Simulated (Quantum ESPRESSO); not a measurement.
# Carriers in BeSe

Aim: where do the bands of BeSe have their extrema, how heavy are electrons and holes, and what Seebeck coefficient follows?

Main program and level: Quantum ESPRESSO 7.5; DFT LDA, scalar-relativistic, plane waves, GBRV ultrasoft pseudopotentials.

The database entry behind the starting cell differs from later determinations by our own check (about 1.3 % short), so it need not match the best structure at ambient conditions.

**1. The structure**

It takes space group F-43m (No. 216, cubic). The conventional cell has a = 5.070 Å, b = 5.070 Å, c = 5.070 Å, α = 90.00°, β = 90.00°, γ = 90.00°. Nearest to Be lie 4 Se at 2.20 Å. Nearest to Se lie 4 Be at 2.20 Å. Farther neighbours and most contacts between anions are not listed.

**2. A first look on a coarse mesh**

A cheap first run: it tells metal from semiconductor and sets the mesh and the occupations of what follows.

Contents of probe.in:

```
&control
   calculation = 'scf'
   prefix = 'x'
   outdir = './tmp'
   pseudo_dir = './pseudo'
   tprnfor = .true.
   tstress = .true.
   verbosity = 'high'
/
&system
   ibrav = 0
   nat = 2
   ntyp = 2
   ecutwfc = 45.0
   ecutrho = 270.0
   occupations = 'smearing'
   smearing = 'gaussian'
   degauss = 0.01
/
&electrons
   conv_thr = 1.0d-07
   mixing_beta = 0.7
   electron_maxstep = 100
/
ATOMIC_SPECIES
 Be      9.0122  Be.upf
 Se     78.9710  Se.upf
CELL_PARAMETERS angstrom
     0.000000000    2.535000000    2.535000000
     2.535000000    0.000000000    2.535000000
     2.535000000    2.535000000    0.000000000
ATOMIC_POSITIONS crystal
 Be     0.000000000   0.000000000   0.000000000
 Se     0.250000000   0.250000000   0.250000000
K_POINTS automatic
 6 6 6 0 0 0
```

The run is started by

```bash
$ OMP_NUM_THREADS=1 mpirun -n 4 pw.x -nk 4 -in probe.in > probe.out
```

Output:

```text
Program PWSCF v.7.5

     This program is part of the open-source Quantum ESPRESSO suite
     for quantum simulation of materials; please cite
         "P. Giannozzi et al., J. Phys.:Condens. Matter 21 395502 (2009);
         "P. Giannozzi et al., J. Phys.:Condens. Matter 29 465901 (2017);
         "P. Giannozzi et al., J. Chem. Phys. 152 154105 (2020);
     in publications or presentations arising from this work. More details at

     Message from routine setup:
     using ibrav=0 with symmetry is DISCOURAGED, use correct ibrav instead

     G-vector sticks info
     --------------------
     sticks:   dense  smooth     PW     G-vecs:    dense   smooth      PW
     Sum         847     571    187                16457     8873    1591

     Using Slab Decomposition

     bravais-lattice index     =            0
     lattice parameter (alat)  =       6.7747  a.u.
     unit-cell volume          =     219.8672 (a.u.)^3
     number of atoms/cell      =            2
     number of atomic types    =            2
     number of electrons       =        10.00
     number of Kohn-Sham states=            9
     kinetic-energy cutoff     =      45.0000  Ry
     charge density cutoff     =     270.0000  Ry
     scf convergence threshold =      1.0E-07
     mixing beta               =       0.7000
     number of iterations used =            8  plain     mixing
     Exchange-correlation= SLA  PZ   NOGX NOGC
                           (   1   1   0   0   0   0   0)

     celldm(1)=   6.774727  celldm(2)=   0.000000  celldm(3)=   0.000000
     celldm(4)=   0.000000  celldm(5)=   0.000000  celldm(6)=   0.000000

     crystal axes: (cart. coord. in units of alat)
               a(1) = (   0.000000   0.707107   0.707107 )
               a(2) = (   0.707107   0.000000   0.707107 )
               a(3) = (   0.707107   0.707107   0.000000 )

     reciprocal axes: (cart. coord. in units 2 pi/alat)
               b(1) = ( -0.707107  0.707107  0.707107 )
               b(2) = (  0.707107 -0.707107  0.707107 )
               b(3) = (  0.707107  0.707107 -0.707107 )

     PseudoPot. # 1 for Be read from file:
     ./pseudo/Be.upf
     Pseudo is Ultrasoft, Zval =  4.0
     Using radial grid of  769 points,  6 beta functions with:
                l(1) =   0
                l(2) =   0
                l(3) =   0
                l(4) =   1
                l(5) =   1
                l(6) =   2
     Q(r) pseudized with 10 coefficients,  rinner =    1.000   1.000   1.000
                                                       1.000   1.000

     PseudoPot. # 2 for Se read from file:
     ./pseudo/Se.upf
     Pseudo is Ultrasoft + core correction, Zval =  6.0
     Using radial grid of  877 points,  6 beta functions with:
                l(1) =   0
                l(2) =   0
                l(3) =   1
                l(4) =   1
                l(5) =   2
                l(6) =   2
     Q(r) pseudized with  8 coefficients,  rinner =    1.300   1.300   1.300
                                                       1.300   1.300

     atomic species   valence    mass     pseudopotential
     Be                4.00     9.01220     Be( 1.00)
     Se                6.00    78.97100     Se( 1.00)

     24 Sym. Ops. (no inversion) found

                                    s                        frac. trans.

      isym =  1     identity

 cryst.   s( 1) = (     1          0          0      )
                  (     0          1          0      )
                  (     0          0          1      )

 cart.    s( 1) = (  1.0000000 -0.0000000  0.0000000 )
                  ( -0.0000000  1.0000000  0.0000000 )
                  ( -0.0000000  0.0000000  1.0000000 )

      isym =  2     180 deg rotation - cart. axis [0,0,1]

 cryst.   s( 2) = (     0          1         -1      )
                  (     1          0         -1      )
                  (     0          0         -1      )

 cart.    s( 2) = ( -1.0000000  0.0000000  0.0000000 )
                  (  0.0000000 -1.0000000  0.0000000 )
                  (  0.0000000 -0.0000000  1.0000000 )

      isym =  3     180 deg rotation - cart. axis [0,1,0]

 cryst.   s( 3) = (     0         -1          1      )
                  (     0         -1          0      )
                  (     1         -1          0      )

 cart.    s( 3) = ( -1.0000000 -0.0000000 -0.0000000 )
                  (  0.0000000  1.0000000 -0.0000000 )
                  (  0.0000000  0.0000000 -1.0000000 )

      isym =  4     180 deg rotation - cart. axis [1,0,0]

 cryst.   s( 4) = (    -1          0          0      )
                  (    -1          0          1      )
                  (    -1          1          0      )

 cart.    s( 4) = (  1.0000000  0.0000000 -0.0000000 )
                  ( -0.0000000 -1.0000000 -0.0000000 )
                  ( -0.0000000 -0.0000000 -1.0000000 )

      isym =  5     120 deg rotation - cart. axis [-1,-1,-1]

 cryst.   s( 5) = (     0          0          1      )
[...]
cart.    s( 5) = (  0.0000000  1.0000000 -0.0000000 )
[...]
isym =  6     120 deg rotation - cart. axis [-1,1,1]

 cryst.   s( 6) = (     1         -1          0      )
[...]
cart.    s( 6) = ( -0.0000000 -1.0000000 -0.0000000 )
[...]
isym =  7     120 deg rotation - cart. axis [1,1,-1]

 cryst.   s( 7) = (    -1          1          0      )
[...]
cart.    s( 7) = ( -0.0000000  1.0000000  0.0000000 )
[...]
isym =  8     120 deg rotation - cart. axis [1,-1,1]

 cryst.   s( 8) = (     0          0         -1      )
[...]
cart.    s( 8) = (  0.0000000 -1.0000000  0.0000000 )
[...]
isym =  9     120 deg rotation - cart. axis [1,1,1]

 cryst.   s( 9) = (     0          1          0      )
[...]
cart.    s( 9) = ( -0.0000000  0.0000000  1.0000000 )
[...]
isym = 10     120 deg rotation - cart. axis [-1,1,-1]

 cryst.   s(10) = (    -1          0          1      )
[...]
cart.    s(10) = (  0.0000000 -0.0000000  1.0000000 )
[...]
isym = 11     120 deg rotation - cart. axis [1,-1,-1]

 cryst.   s(11) = (     1          0         -1      )
[...]
cart.    s(11) = (  0.0000000  0.0000000 -1.0000000 )
[...]
isym = 12     120 deg rotation - cart. axis [-1,-1,1]

 cryst.   s(12) = (     0         -1          0      )
[...]
cart.    s(12) = ( -0.0000000 -0.0000000 -1.0000000 )
[...]
12.7373

     occupation numbers
     1.0000   1.0000   1.0000   1.0000   1.0000   0.0000   0.0000   0.0000
     0.0000

          k = 0.2357 0.2357-0.2357 (  1131 PWs)   bands (ev):

   -92.1598  -7.4421   0.8758   4.7759   4.7759  10.1622  11.6849  11.6849
    15.2001

     occupation numbers
     1.0000   1.0000   1.0000   1.0000   1.0000   0.0000   0.0000   0.0000
     0.0000

          k =-0.3536-0.3536 0.3536 (  1104 PWs)   bands (ev):

   -92.1598  -6.9823  -0.3076   4.5545   4.5545  10.1105  11.6105  11.6105
    15.5950

     occupation numbers
     1.0000   1.0000   1.0000   1.0000   1.0000   0.0000   0.0000   0.0000
     0.0000

          k = 0.2357 0.0000-0.0000 (  1130 PWs)   bands (ev):

   -92.1598  -8.0464   3.9211   4.6644   4.6644   9.8557  11.9923  12.3085
    12.3085

     occupation numbers
     1.0000   1.0000   1.0000   1.0000   1.0000   0.0000   0.0000   0.0000
     0.0000

          k = 0.3536 0.1179-0.1179 (  1115 PWs)   bands (ev):

   -92.1598  -7.4774   1.7327   4.0762   4.0792  10.0277  12.2786  12.7971
    13.2231

     occupation numbers
     1.0000   1.0000   1.0000   1.0000   1.0000   0.0000   0.0000   0.0000
     0.0000

          k =-0.2357-0.4714 0.4714 (  1115 PWs)   bands (ev):

   -92.1598  -6.8796   0.1268   3.3496   4.0122  10.2610  12.3281  12.9244
    14.7250

     occupation numbers
     1.0000   1.0000   1.0000   1.0000   1.0000   0.0000   0.0000   0.0000
     0.0000

          k =-0.1179-0.3536 0.3536 (  1126 PWs)   bands (ev):

   -92.1598  -7.0375   0.5001   3.0717   4.4889  10.7330  12.2726  12.4148
    15.2080

     occupation numbers
     1.0000   1.0000   1.0000   1.0000   1.0000   0.0000   0.0000   0.0000
     0.0000

          k = 0.0000-0.2357 0.2357 (  1127 PWs)   bands (ev):

[...]
occupation numbers
[...]
k = 0.4714 0.0000-0.0000 (  1118 PWs)   bands (ev):

[...]
occupation numbers
[...]
k =-0.1179-0.5893 0.5893 (  1114 PWs)   bands (ev):

[...]
occupation numbers
[...]
k =-0.0000-0.4714 0.4714 (  1125 PWs)   bands (ev):

[...]
occupation numbers
[...]
k =-0.7071 0.0000 0.0000 (  1106 PWs)   bands (ev):

   -92.1598  -6.4907   0.4074   2.8724   2.8724   8.0722   9.8338  17.6355
    17.6355

     occupation numbers
     1.0000   1.0000   1.0000   1.0000   1.0000   0.0000   0.0000   0.0000
     0.0000

          k =-0.2357-0.4714 0.7071 (  1124 PWs)   bands (ev):

   -92.1598  -6.9297   1.0389   2.4899   3.6158  10.7080  12.0330  12.6443
    15.2962

     occupation numbers
     1.0000   1.0000   1.0000   1.0000   1.0000   0.0000   0.0000   0.0000
     0.0000

          k =-0.1179-0.3536 0.5893 (  1120 PWs)   bands (ev):

   -92.1598  -6.5974   0.5956   2.0134   3.1264  11.2855  11.8203  14.5686
    14.8475

     occupation numbers
     1.0000   1.0000   1.0000   1.0000   1.0000   0.0000   0.0000   0.0000
     0.0000

          k =-0.7071 0.2357 0.0000 (  1126 PWs)   bands (ev):

   -92.1598  -6.4595   0.8266   2.0625   2.3111  10.1730  11.6102  14.7032
    15.5166

     occupation numbers
     1.0000   1.0000   1.0000   1.0000   1.0000   0.0000   0.0000   0.0000
     0.0000

     the Fermi energy is     6.6895 ev

!    total energy              =     -71.30240576 Ry
     estimated scf accuracy    <       0.00000002 Ry
     smearing contrib. (-TS)   =      -0.00000000 Ry
     internal energy E=F+TS    =     -71.30240576 Ry

     The total energy is F=E-TS. E is the sum of the following terms:
     one-electron contribution =     -15.84159879 Ry
     hartree contribution      =       7.64181896 Ry
     xc contribution           =     -34.20080842 Ry
     ewald contribution        =     -28.90181752 Ry

     convergence has been achieved in   5 iterations

     Forces acting on atoms (cartesian axes, Ry/au):

     atom    1 type  1   force =    -0.00000000    0.00000000    0.00000000
     atom    2 type  2   force =     0.00000000   -0.00000000   -0.00000000
     The non-local contrib.  to forces
     atom    1 type  1   force =     0.00000000   -0.00000000    0.00000000
     atom    2 type  2   force =     0.00000000    0.00000000   -0.00000000
     The ionic contribution  to forces
     atom    1 type  1   force =     0.00000000    0.00000000    0.00000000
     atom    2 type  2   force =     0.00000000   -0.00000000    0.00000000
     The local contribution  to forces
     atom    1 type  1   force =     0.00000000    0.00000000    0.00000000
     atom    2 type  2   force =    -0.00000000   -0.00000000   -0.00000000
     The core correction contribution to forces
     atom    1 type  1   force =     0.00000000    0.00000000    0.00000000
     atom    2 type  2   force =    -0.00000000    0.00000000   -0.00000000
     The Hubbard contrib.    to forces
     atom    1 type  1   force =     0.00000000    0.00000000    0.00000000
     atom    2 type  2   force =     0.00000000    0.00000000    0.00000000
     The SCF correction term to forces
     atom    1 type  1   force =    -0.00000000    0.00000000    0.00000000
     atom    2 type  2   force =     0.00000000    0.00000000   -0.00000000

     Total force =     0.000000     Total SCF correction =     0.000000

     Computing stress (Cartesian axis) and pressure

          total   stress  (Ry/bohr**3)                   (kbar)     P=        8.05
   0.00005472  -0.00000000  -0.00000000            8.05       -0.00       -0.00
  -0.00000000   0.00005472  -0.00000000           -0.00        8.05       -0.00
  -0.00000000  -0.00000000   0.00005472           -0.00       -0.00        8.05

     kinetic stress (kbar)   4505.15     -0.00     -0.00
                               -0.00   4505.15      0.00
                               -0.00      0.00   4505.15

     local   stress (kbar)   -716.57      0.00      0.00
                                0.00   -716.57      0.00
                                0.00      0.00   -716.57

     nonloc. stress (kbar)   3465.43      0.00     -0.00
                                0.00   3465.43      0.00
                               -0.00      0.00   3465.43

     hartree stress (kbar)   1704.29      0.00      0.00
                                0.00   1704.29      0.00
                                0.00      0.00   1704.29

     exc-cor stress (kbar)  14290.39      0.00      0.00
                                0.00  14290.39      0.00
                                0.00      0.00  14290.39

     corecor stress (kbar) -16794.92      0.00      0.00
                                0.00 -16794.92      0.00
                                0.00      0.00 -16794.92

     ewald   stress (kbar)  -6445.71     -0.00     -0.00
                               -0.00  -6445.71      0.00
                               -0.00      0.00  -6445.71

     hubbard stress (kbar)      0.00      0.00      0.00
                                0.00      0.00      0.00
                                0.00      0.00      0.00

     DFT-D   stress (kbar)      0.00      0.00      0.00
[...]
XDM     stress (kbar)      0.00      0.00      0.00
[...]
dft-nl  stress (kbar)      0.00      0.00      0.00
                                0.00      0.00      0.00
                                0.00      0.00      0.00

     TS-vdW  stress (kbar)      0.00      0.00      0.00
                                0.00      0.00      0.00
                                0.00      0.00      0.00

     MDB     stress (kbar)      0.00      0.00      0.00
                                0.00      0.00      0.00
                                0.00      0.00      0.00

     3D-RISM stress (kbar)      0.00      0.00      0.00
                                0.00      0.00      0.00
                                0.00      0.00      0.00

     Writing all to output data dir ./tmp/x.save/ :
     XML data file, charge density, pseudopotentials, collected wavefunctions

   JOB DONE.
```

Elapsed: 1.9 s, on 4 MPI ranks of Arm Neoverse V1, shared host; peak memory 0.08 GiB; 7.2 s of CPU time.

A gap read on the k-mesh alone can miss the band edges.

This step gave:

| Item | Value |
| --- | --- |
| free energy | -970.1187 eV |
| energy per atom | -485.0593 eV |
| volume per atom | 16.29 Å³ |
| pressure | 0.805 GPa |
| gap on the ground-state mesh | 2.371 eV |

The cell starts near rest (0.8 GPa), and the mesh shows a gap of 2.37 eV.

[end of part 1 of 5]

[Launcher and loader lines and one remark on files are left out of these logs.]

[Logs are printed without paths, hosts, clocks, repeated set-up lines and the standing remarks that a program may print on its own settings, such as how far it seeks lower states.]

[Hosts, paths, dates, database ids (printed as entryN), source tags and the programs' standing remarks are cut or masked in the printed files.]
